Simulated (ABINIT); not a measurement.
Two runs on WS2 (Tungstenite).

```
W S
1.0
     3.15320    0.00000    0.00000
    -1.57660    2.73075    0.00000
     0.00000    0.00000   12.32300
W S
2 4
Cartesian
  0.0000 1.8205 3.0808
  1.5766 0.9103 9.2423
  0.0000 1.8205 7.6711
  1.5766 0.9103 1.5096
  0.0000 1.8205 10.8134
  1.5766 0.9103 4.6519
```

The cell and positions come from the Crystallography Open Database and are kept as given unless a step says otherwise. Spin-orbit coupling is left out unless a run names it.

The first (ABINIT, G0W0 on PBE, norm-conserving files, 6×6×1 mesh, 224 bands, screening to 130.6 eV, Godby-Needs plasmon pole) moved the gap on the mesh from 0.98 eV to 1.30 eV.

Q: What gap does the second give (ABINIT, evGW0 on PBE, norm-conserving files, 6×6×1 mesh, 224 bands, screening to 130.6 eV, Godby-Needs plasmon pole, carried to self-consistency)?

1.33 eV, that is +0.04 eV from the first. Updating the levels in G widens the gap a little.

The 6×6×1 mesh is coarse for this cell, which bears on the long-range parts of exchange and screening.

The many-body steps are scalar-relativistic: spin-orbit coupling is not in them.

Measured cost of this study's runs, whether or not they are used above (ABINIT, PBE, WS2, 6 atoms, cutoff 31 Ha), all on 8 MPI ranks of Arm Neoverse V1, shared host:

| run | k-mesh | bands | screening cutoff | frequencies | runs | wall time |
| --- | --- | --- | --- | --- | --- | --- |
| SCF | 6×6×2 | – | – | – | 1 | 26 s |
| states at fixed density | 6×6×1 | 232 | – | – | 1 | 2.4 min |
| screening | 6×6×1 | 224 | 4.8 Ha | plasmon pole | 1 | 1.8 min |
| G0W0 self-energy | 6×6×1 | 224 | 4.8 Ha | plasmon pole | 1 | 30 s |
| evGW0 self-energy, one cycle | 6×6×1 | 224 | 4.8 Ha | plasmon pole | 3 | 7.2 to 7.3 min each |

Each time is that of one step. Some steps read the files of earlier runs, which need not all be listed here.

[Paths, hosts, dates, memory and timing lines, banners, echoed tables and standing remarks are left out of the program output.]

[Logs are printed without paths, hosts, clocks, repeated set-up lines and the standing remarks that a program may print on its own settings, such as how far it seeks lower states.]

[Runs of the session that timed out or met a known fault of the program may be left out.]

[Hosts, paths, dates, database ids (printed as entryN), source tags and the programs' standing remarks are cut or masked in the printed files.]

[G0W0 gaps are taken among the corrected bands and points alone; a level outside them can change the order at an edge.]

[Where the unnamed code stands beside ABINIT at settings called matched, ABINIT's density can come from a denser mesh and the files from another edition; pairs whose starting gaps differed by over 0.03 eV were left out, so agreement reads better than it is.]
